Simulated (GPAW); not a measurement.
## Dielectric function and optical constants of ZnS

Wanted: where ZnS starts to absorb, how strongly, and its refractive index. The cell comes from an older database entry, whose edges can differ from later determinations, mostly by under a per cent.

Calculated with GPAW 26.7.0; DFT, PBE, plane-wave PAW (GPAW data sets), scalar-relativistic, RPA, optical limit.

The database entry behind the starting cell differs from later determinations by our own check (about 0.1 % short), so it need not match the best structure at ambient conditions.

## (1) The starting structure

It takes space group F-43m (No. 216, cubic). Conventional cell: a = 5.404 Å, b = 5.404 Å, c = 5.404 Å, α = 90.00°, β = 90.00°, γ = 90.00°. Nearest to Zn lie 4 S at 2.34 Å. Nearest to S lie 4 Zn at 2.34 Å. Farther neighbours and most contacts between anions are not listed.

## (2) Ground state

First the ground state: is it a metal or has it a gap?

This step: DFT, PBE, plane-wave PAW (GPAW data sets), scalar-relativistic, ground state (GPAW 26.7.0).

Input file gs.py:

```python
from ase import Atoms
from ase.dft.bandgap import bandgap
from gpaw import GPAW, PW, FermiDirac

atoms = Atoms(['Zn', 'S'],
              cell=[[0.000000000000, 2.702000000000, 2.702000000000],
                    [2.702000000000, 0.000000000000, 2.702000000000],
                    [2.702000000000, 2.702000000000, 0.000000000000]],
              scaled_positions=[[0.750000000000, 0.750000000000, 0.750000000000],
                                [0.000000000000, 0.000000000000, 0.000000000000]],
              pbc=[True, True, True])
atoms.calc = GPAW(mode=PW(500), xc='PBE', kpts={'size': (9, 9, 9), 'gamma': True},
                  occupations=FermiDirac(0.05), maxiter=150, txt='gs.txt')
print('energy (eV)', atoms.get_potential_energy())
print('Fermi level (eV)', atoms.calc.get_fermi_level())
print('valence electrons', atoms.calc.get_number_of_electrons())
print('gap (eV)', bandgap(atoms.calc, output=None)[0])
print('direct gap (eV)', bandgap(atoms.calc, direct=True, output=None)[0])
atoms.calc.write('gs.gpw')
```

Launch:

```
$ OMP_NUM_THREADS=1 python gs.py
```

Numbers of over 12 decimals in the logs are rounded to 6 here.

What it wrote:

```text
__  _  _
 | _ |_)|_||  |
 |__||  | ||/\| - 26.7.0

Versions:
  Python: 3.12.14
  ASE:    3.29.0
  Numpy:  2.5.5
  Scipy:  1.18.1
  Libxc:  7.0.0

Input parameters:
  mode=PW(ecut=500.0),
  kpts=MonkhorstPack(size=(9, 9, 9), gamma=True),
  maxiter=150,
  occupations=Occupations(name='fermi-dirac', width=0.05, fixmagmom=False),
  xc=XC(name='PBE')

Diagonalizing LCAO Hamiltonian
Converting LCAO to pw mode

                    Zn

       S

Atoms  # Å, Bohr magnetons
|   | symbol |        x |        y |        z |    initial magnetic moments |
| 0 |     Zn | 4.053000 | 4.053000 | 4.053000 | ( 0.0000,  0.0000,  0.0000) |
| 1 |      S | 0.000000 | 0.000000 | 0.000000 | ( 0.0000,  0.0000,  0.0000) |

Unit cell  # Å
| periodic |        x |        y |        z |  lengths |    angles |
|      yes | 0.000000 | 2.702000 | 2.702000 | 3.821205 | 60.000000 |
|      yes | 2.702000 | 0.000000 | 2.702000 | 3.821205 | 60.000000 |
|      yes | 2.702000 | 2.702000 | 0.000000 | 3.821205 | 60.000000 |

Number of symmetries: 24
Symmetry operations  # r_c * U_cc + t_c -> r_c
|    | kind |            matrix            |
|  0 |  E   |  1, 0, 0,  0, 1, 0,  0, 0, 1 |
|  1 |  σ   |  1, 0, 0,  0, 0, 1,  0, 1, 0 |
|  2 |  σ   |  1, 0,-1,  0, 1,-1,  0, 0,-1 |
|  3 |  C3  |  1, 0,-1,  0, 0,-1,  0, 1,-1 |
|  4 |  C3  |  1,-1, 0,  0,-1, 1,  0,-1, 0 |
|  5 |  σ   |  1,-1, 0,  0,-1, 0,  0,-1, 1 |
|  6 |  σ   |  0, 1, 0,  1, 0, 0,  0, 0, 1 |
|  7 |  C3  |  0, 1, 0,  0, 0, 1,  1, 0, 0 |
|  8 |  C2  |  0, 1,-1,  1, 0,-1,  0, 0,-1 |
|  9 |  S4  |  0, 1,-1,  0, 0,-1,  1, 0,-1 |
| 10 |  C3  |  0, 0, 1,  1, 0, 0,  0, 1, 0 |
| 11 |  σ   |  0, 0, 1,  0, 1, 0,  1, 0, 0 |
| 12 |  S4  |  0, 0,-1,  1, 0,-1,  0, 1,-1 |
| 13 |  C3  |  0, 0,-1,  0, 1,-1,  1, 0,-1 |
| 14 |  S4  |  0,-1, 1,  1,-1, 0,  0,-1, 0 |
| 15 |  C2  |  0,-1, 1,  0,-1, 0,  1,-1, 0 |
| 16 |  C3  |  0,-1, 0,  1,-1, 0,  0,-1, 1 |
| 17 |  S4  |  0,-1, 0,  0,-1, 1,  1,-1, 0 |
| 18 |  S4  | -1, 1, 0, -1, 0, 1, -1, 0, 0 |
| 19 |  C3  | -1, 1, 0, -1, 0, 0, -1, 0, 1 |
| 20 |  C3  | -1, 0, 1, -1, 1, 0, -1, 0, 0 |
| 21 |  S4  | -1, 0, 1, -1, 0, 0, -1, 1, 0 |
| 22 |  σ   | -1, 0, 0, -1, 1, 0, -1, 0, 1 |
| 23 |  C2  | -1, 0, 0, -1, 0, 1, -1, 1, 0 |

BZ-sampling:
  Number of BZ points: 729
  Number of IBZ points: 35

  Monkhorst-Pack size: [9, 9, 9]
  Monkhorst-Pack shift: [0, 0, 0]

K-points  # in reciprocal-cell coordinates
|     |                                coordinates |     weight |
|   0 | (  0.00000000,   0.00000000,   0.00000000) | 0.00137174 |
|   1 | (  0.11111111,   0.11111111,   0.00000000) | 0.00823045 |
|   2 | (  0.11111111,   0.11111111,   0.11111111) | 0.01097394 |
|   3 | (  0.22222222,   0.11111111,   0.11111111) | 0.01646091 |
|   4 | (  0.22222222,   0.22222222,   0.00000000) | 0.00823045 |
|   5 | (  0.22222222,   0.22222222,   0.11111111) | 0.03292181 |
|   6 | (  0.22222222,   0.22222222,   0.22222222) | 0.01097394 |
|   7 | (  0.33333333,   0.22222222,   0.11111111) | 0.03292181 |
|   8 | (  0.33333333,   0.22222222,   0.22222222) | 0.03292181 |
|   9 | (  0.33333333,   0.33333333,  -0.33333333) | 0.01646091 |
| ... |                                            |            |
|  34 | (  0.44444444,   0.44444444,   0.44444444) | 0.01097394 |

Plane wave coefficients: 1018
Cutoff: 500.0 eV

Spin-components: 1 (collinear spins)
Bands:           13
Projectors:      11
Spin-degeneracy: 2
Datatype:        complex128

Parallelization:
  kpt:    1
  domain: 1
  band:   1

Density:
  Valence electrons: 18.0
  Components: 1
  Grid points: [20 20 20]
  Charge: 0.0  # |e|

Potential:
  Grid points: [20 20 20]

species:
  Zn:
    name:    Zinc
    id:
    Z:       30.0
    valence: 12
    core:    18
    charge:  0.0  # [|e|]
    compensation charges:
      type: gauss
      rc: 0.37  # [Å]
      lmax: 2
    cutoffs:
      filter: 2.14  # [Å]
      core: 2.28  # [Å]
    projectors
    | kind |    occ | energy [eV] | rcut [Å] |
    |   4s |  2.000 |      -5.977 |    1.286 |
    |   4p |  0.000 |      -1.117 |    1.270 |
    |   3d | 10.000 |     -10.142 |    1.180 |
    |    s |        |      21.234 |    1.286 |
    |    p |        |      26.095 |    1.270 |
    |    d |        |      17.070 |    1.180 |

    Using partial waves for Zn as LCAO basis

  S:
    name:    Sulfur
    id:
    Z:       16.0
    valence: 6
    core:    10
    charge:  0.0  # [|e|]
    compensation charges:
      type: gauss
      rc: 0.24  # [Å]
      lmax: 2
    cutoffs:
      filter: 1.77  # [Å]
      core: 1.66  # [Å]
    projectors
    | kind |    occ | energy [eV] | rcut [Å] |
    |   3s |  2.000 |     -17.254 |    0.974 |
    |   3p |  4.000 |      -7.008 |    0.979 |
    |    s |        |       9.957 |    0.974 |
    |    p |        |      20.203 |    0.979 |
    |    d |        |       0.000 |    0.900 |

    Using partial waves for S as LCAO basis

Reference energy: -59718.946550  # eV

eigensolver:
  PPCG
  Converge bands: occupied
  niter=2

density mixing:
  MSR1-Mixer
  Pratt-step length: 0.05
  Maximum mixing coefficient: 0.75
  Old densities: 10
  SVD Regularization: 0.005
  Good broyden scale: 1.0
  Trust region scale: 1.0
  Backstep threshold: 4.0
  History deletion threshold: 6.0
  Fourier metric: weight=20.0, sigma=0.015

occupation numbers:
  Fermi-Dirac:
    width: 0.0500  # eV

poisson solver:
  ecut: 4000.0  # eV

xc functional:
  name: PBE with 2 nearest neighbor stencil

convergence criteria:
- Maximum [total energy] change in last 3 cyles: 0.0005 eV / valence electron
- Maximum integral of absolute [dens]ity change: 0.0001 electrons / valence electron
- Maximum integral of absolute [eigenst]ate change: 4e-08 eV^2 / valence electron
maximum number of iterations: 150

SCF iterations
|iter     |      energy | eigst |  dens |
|iter:   1||   -7.268216 | +0.38 |       |
|iter:   2||   -7.198383 | -0.74 | -1.18 |
|iter:   3||   -6.913908 | -1.20 | -1.23 |
|iter:   4||   -6.914556 | -2.28 | -1.80 |
|iter:   5||   -6.916125c| -3.38 | -2.23 |
|iter:   6||   -6.916029c| -3.85 | -2.86 |
|iter:   7||   -6.916057c| -4.42 | -3.47 |
|iter:   8||   -6.916066c| -5.08 | -3.80 |
|iter:   9||   -6.916066c| -7.47c| -4.85c|

Converged in 9 steps
SCF loop duration: 5.120 s (0.569 s/step)
Energy contributions relative to reference atoms: (reference = -59718.946550)

Energy contributions:
  Kinetic:          11.034470
  Coulomb:          -9.330477
  Zero:              0.029386
  External:          0.000000
  Xc:               -8.649445
  Entropy:          -0.000000
  Spinorbit:         0.000000
  ----------------------------
  Free energy:      -6.916066
  Extrapolated:     -6.916066

dipole moment: (-14.581293, -14.581293, -14.581293)  # |e|*Ang

Fermi level: 4.698
Eigenvalues  # (at kpt = [0.000, 0.000, 0.000])
| band index |      eig [eV] | occ [0-2] |
|          0 |        -9.386 |     2.000 |
|          1 |        -2.562 |     2.000 |
|          2 |        -2.562 |     2.000 |
|          3 |        -2.562 |     2.000 |
|          4 |        -2.068 |     2.000 |
|          5 |        -2.068 |     2.000 |
|          6 |         3.752 |     2.000 |
|          7 |         3.752 |     2.000 |
|          8 |         3.752 |     2.000 |
|          9 |         5.858 |     0.000 |
|         10 |        10.123 |     0.000 |
|         11 |        10.123 |     0.000 |
|         12 |        10.123 |     0.000 |

Gap: 2.106 eV
Transition (v -> c):
  (s=0, k=0, n=8, [0.00, 0.00, 0.00]) -> (s=0, k=0, n=9, [0.00, 0.00, 0.00])
No difference between direct/indirect transitions

--- standard output ---
energy (eV) -6.916066
Fermi level (eV) 4.697960
valence electrons 18.0
gap (eV) 2.105590
direct gap (eV) 2.105590
```

Run time: 6.4 s. Hardware: 1 thread of Arm Neoverse V2, shared host; peak memory 0.14 GiB.

This step gave:

| Property | Result |
| --- | --- |
| energy | -6.916 eV |
| Fermi energy | 4.698 eV |
| gap on the k-mesh | 2.106 eV |
| direct gap on the mesh | 2.106 eV |
| electrons | 18 |

There is a gap, 2.11 eV on this mesh (points off the mesh can give less), so no carriers' term is needed.

## (3) Bands for the response

The response needs many more empty bands than the density does.

This step: DFT, PBE, plane-wave PAW (GPAW data sets), scalar-relativistic, bands at fixed density (GPAW 26.7.0).

Input file nscf.py:

```python
from ase.dft.bandgap import bandgap
from gpaw import GPAW, FermiDirac

calc = GPAW('gs.gpw').fixed_density(kpts={'size': (15, 15, 15), 'gamma': True}, nbands=50, convergence={'bands': 44},
                                    occupations=FermiDirac(0.001), txt='nscf.txt')
print('gap (eV)', bandgap(calc, output=None)[0])
print('direct gap (eV)', bandgap(calc, direct=True, output=None)[0])
print('top band over the Fermi level (eV)', min(calc.get_eigenvalues(kpt=k)[43] for k in range(len(calc.get_ibz_k_points()))) - calc.get_fermi_level())
calc.write('full.gpw', mode='all')
```

Launch:

```
$ OMP_NUM_THREADS=1 python nscf.py
```

What it wrote:

```text
Diagonalizing LCAO Hamiltonian
Converting LCAO to pw mode
convergence criteria:
- Maximum integral of absolute [eigenst]ate change: 4e-08 eV^2 / valence electron
maximum number of iterations: 150

SCF iterations
|iter     |      energy | eigst |  dens |
|iter:   1||             | +4.03 |       |
|iter:   2||             | +2.87 |       |
|iter:   3||             | +2.09 |       |
|iter:   4||             | +1.21 |       |
|iter:   5||             | +0.48 |       |
|iter:   6||             | -0.44 |       |
|iter:   7||             | -1.26 |       |
|iter:   8||             | -2.18 |       |
|iter:   9||             | -3.02 |       |
|iter:  10||             | -3.88 |       |
|iter:  11||             | -4.65 |       |
|iter:  12||             | -5.42 |       |
|iter:  13||             | -6.13 |       |
|iter:  14||             | -6.69 |       |
|iter:  15||             | -7.14 |       |
|iter:  16||             | -7.59c|       |
SCF steps: 16
  __  _  _
 | _ |_)|_||  |
 |__||  | ||/\| - 26.7.0

Versions:
  Python: 3.12.14
  ASE:    3.29.0
  Numpy:  2.5.5
  Scipy:  1.18.1
  Libxc:  7.0.0

Input parameters:
  mode=PW(ecut=500.0),
  convergence={'bands': 44},
  gpts=array([20, 20, 20]),
  kpts=MonkhorstPack(size=(15, 15, 15), gamma=True),
  maxiter=150,
  nbands=50,
  occupations=Occupations(name='fermi-dirac', width=0.001, fixmagmom=False),
  parallel={},
  xc=XC(name='PBE')

--- standard output ---
gap (eV) 2.105590
direct gap (eV) 2.105590
top band over the Fermi level (eV) 44.325329
```

Run time: 1.8 min. Hardware: 1 thread; peak memory 0.26 GiB.

## (4) Dielectric function, RPA

Transitions between filled and empty bands, summed over the zone, give the optical response, so mesh, band count and broadening shape it.

The induced potential is part of this response.

This step: DFT, PBE, plane-wave PAW (GPAW data sets), scalar-relativistic, RPA, optical limit (GPAW 26.7.0).

Input file df.py:

```python
from gpaw.response.df import DielectricFunction

df = DielectricFunction('full.gpw', frequencies={'type': 'nonlinear', 'domega0': 0.03, 'omega2': 8},
                        ecut=60,
                        eta=0.2,
                        nbands=44,
                        txt='df.txt')
for direction in ['x']:
    df.get_dielectric_function(xc='RPA', direction=direction, filename=f'df_{direction}.csv')
```

Launch:

```
$ OMP_NUM_THREADS=1 python df.py
```

What it wrote:

```text
Using integrator: PointIntegrator
NonLinearFrequencyDescriptor(from 0.000 to 63.696 eV, 495 points)
Nonperiodic BCs:  [False False False]
Using integrator: PointIntegrator
NonLinearFrequencyDescriptor(from 0.000 to 63.696 eV, 495 points)
Nonperiodic BCs:  [False False False]

Calculating chi0 body with:
    Ground state adapter containing:
    Number of spins: 1
    Number of kpoints: 3375
    Number of irreducible kpoints: 120
    Number of completely occupied states: 9
    Number of partially occupied states: 9

    Linear response parametrization:
    q_c: [0.0, 0.0, 0.0]
    Number of frequency points: 495
    Planewave cutoff: 60.0
    Number of bands: 44
    Number of planewaves: 51
    Broadening (eta): 0.2

Integrating chi0 body.

Symmetries of q_c:
    Direct symmetries (Uq -> q): 24
    Indirect symmetries (TUq -> q): 24
In total 48 allowed symmetries.

120 groups of equivalent kpoints. 96.444444% reduction.

Integral kind: spectral function

Calculating chi0 optical extensions with:
    Ground state adapter containing:
    Number of spins: 1
    Number of kpoints: 3375
    Number of irreducible kpoints: 120
    Number of completely occupied states: 9
    Number of partially occupied states: 9

    Linear response parametrization:
    Number of frequency points: 495
    Planewave cutoff: 60.0
    Number of bands: 44
    Number of planewaves: 51
    Broadening (eta): 0.2
Integrating chi0 head and wings.

Symmetries of q_c:
    Direct symmetries (Uq -> q): 24
    Indirect symmetries (TUq -> q): 24
In total 48 allowed symmetries.

120 groups of equivalent kpoints. 96.444444% reduction.

Integral kind: spectral function wings
```

Elapsed: 11 s, on 1 thread; peak memory 0.29 GiB.

Numbers from this step:

* electronic dielectric constant ε∞, mean over x, y and z (by symmetry where fewer were run): 5.596
* main peak of Im epsilon, first axis: 6.163 eV
* centre of weight of the strongest loss peak in the window: 18.09 eV

[end of part 1 of 2]

[Machine, clock and banner lines and Python warnings are left out of the logs.]

[Logs are printed without paths, hosts, clocks, repeated set-up lines and the standing remarks that a program may print on its own settings, such as how far it seeks lower states.]

[Hosts, paths, dates, database ids (printed as entryN), source tags and the programs' standing remarks are cut or masked in the printed files.]
